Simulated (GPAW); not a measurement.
Planning a run of GPAW 26.7.0 on Sr2GaSbO6 (I4/m). The input:

```python
import json
import numpy as np
from gpaw.mpi import world
from gpaw import GPAW
from gpaw.spinorbit import soc_eigenstates

path = [[0.000000, 0.000000, 0.000000],
    [0.000000, 0.000000, 0.062500],
    [0.000000, 0.000000, 0.125000],
    [0.000000, 0.000000, 0.187500],
    [0.000000, 0.000000, 0.250000],
    [0.000000, 0.000000, 0.312500],
    [0.000000, 0.000000, 0.375000],
    [0.000000, 0.000000, 0.437500],
    [0.000000, 0.000000, 0.500000],
    [0.031250, 0.031250, 0.468750],
    [0.062500, 0.062500, 0.437500],
    [0.093750, 0.093750, 0.406250],
    [0.125000, 0.125000, 0.375000],
    [0.156250, 0.156250, 0.343750],
    [0.187500, 0.187500, 0.312500],
    [0.218750, 0.218750, 0.281250],
    [0.250000, 0.250000, 0.250000],
    [0.218750, 0.281250, 0.218750],
    [0.187500, 0.312500, 0.187500],
    [0.156250, 0.343750, 0.156250],
    [0.125000, 0.375000, 0.125000],
    [0.093750, 0.406250, 0.093750],
    [0.062500, 0.437500, 0.062500],
    [0.031250, 0.468750, 0.031250],
    [0.000000, 0.500000, 0.000000],
    [0.000000, 0.437500, 0.000000],
    [0.000000, 0.375000, 0.000000],
    [0.000000, 0.312500, 0.000000],
    [0.000000, 0.250000, 0.000000],
    [0.000000, 0.187500, 0.000000],
    [0.000000, 0.125000, 0.000000],
    [0.000000, 0.062500, 0.000000],
    [0.000000, 0.000000, 0.000000],
    [0.062500, 0.062500, -0.062500],
    [0.125000, 0.125000, -0.125000],
    [0.187500, 0.187500, -0.187500],
    [0.250000, 0.250000, -0.250000],
    [0.312500, 0.312500, -0.312500],
    [0.375000, 0.375000, -0.375000],
    [0.437500, 0.437500, -0.437500],
    [0.500000, 0.500000, -0.500000],
    [0.483636, 0.516364, -0.483636],
    [0.467272, 0.532728, -0.467272],
    [0.450908, 0.549092, -0.450908],
    [0.434544, 0.565456, -0.434544],
    [0.418180, 0.581820, -0.418180],
    [0.401816, 0.598184, -0.401816],
    [0.385452, 0.614548, -0.385452],
    [0.369087, 0.630913, -0.369087],
    [-0.369087, 0.369087, 0.369087],
    [-0.322952, 0.322952, 0.322952],
    [-0.276816, 0.276816, 0.276816],
    [-0.230680, 0.230680, 0.230680],
    [-0.184544, 0.184544, 0.184544],
    [-0.138408, 0.138408, 0.138408],
    [-0.092272, 0.092272, 0.092272],
    [-0.046136, 0.046136, 0.046136],
    [0.000000, 0.000000, 0.000000],
    [0.000000, 0.000000, 0.500000],
    [-0.029772, 0.029772, 0.500000],
    [-0.059544, 0.059544, 0.500000],
    [-0.089316, 0.089316, 0.500000],
    [-0.119087, 0.119087, 0.500000],
    [-0.148859, 0.148859, 0.500000],
    [-0.178631, 0.178631, 0.500000],
    [-0.208403, 0.208403, 0.500000],
    [-0.238175, 0.238175, 0.500000],
    [0.500000, 0.500000, -0.238175],
    [0.500000, 0.500000, -0.270903],
    [0.500000, 0.500000, -0.303631],
    [0.500000, 0.500000, -0.336359],
    [0.500000, 0.500000, -0.369087],
    [0.500000, 0.500000, -0.401816],
    [0.500000, 0.500000, -0.434544],
    [0.500000, 0.500000, -0.467272],
    [0.500000, 0.500000, -0.500000]]
calc = GPAW('gs.gpw').fixed_density(kpts=path,
    symmetry='off',
    nbands=47,
    convergence={'bands': 43},
    txt='bands.txt')
res = {}
kpts = calc.get_ibz_k_points()
res['kpts'] = kpts
res['eigenvalues'] = [calc.get_eigenvalues(kpt=k) for k in range(len(kpts))]
res['n_electrons'] = calc.get_number_of_electrons()
res['soc'] = soc_eigenstates(calc).eigenvalues()

if world.rank == 0:
    with open('result.json', 'w') as f:
        json.dump(res, f, default=lambda x: x.tolist())
```

```sh
mpirun -n 4 gpaw python run.py
```

Q: Estimate wall time and host memory on 4 MPI ranks of Intel Xeon Platinum 8488C (Sapphire Rapids), shared host.

It took 3.7 min; on shared hardware allow 1.8 min to 7.3 min. Peak host memory was 1.4 GiB.

[Paths, hosts, dates, memory and timing lines, banners, echoed tables and standing remarks are left out of the program output.]

[Logs are printed without paths, hosts, clocks, repeated set-up lines and the standing remarks that a program may print on its own settings, such as how far it seeks lower states.]

[Runs of the session that timed out or met a known fault of the program may be left out.]

[Hosts, paths, dates, database ids (printed as entryN), source tags and the programs' standing remarks are cut or masked in the printed files.]
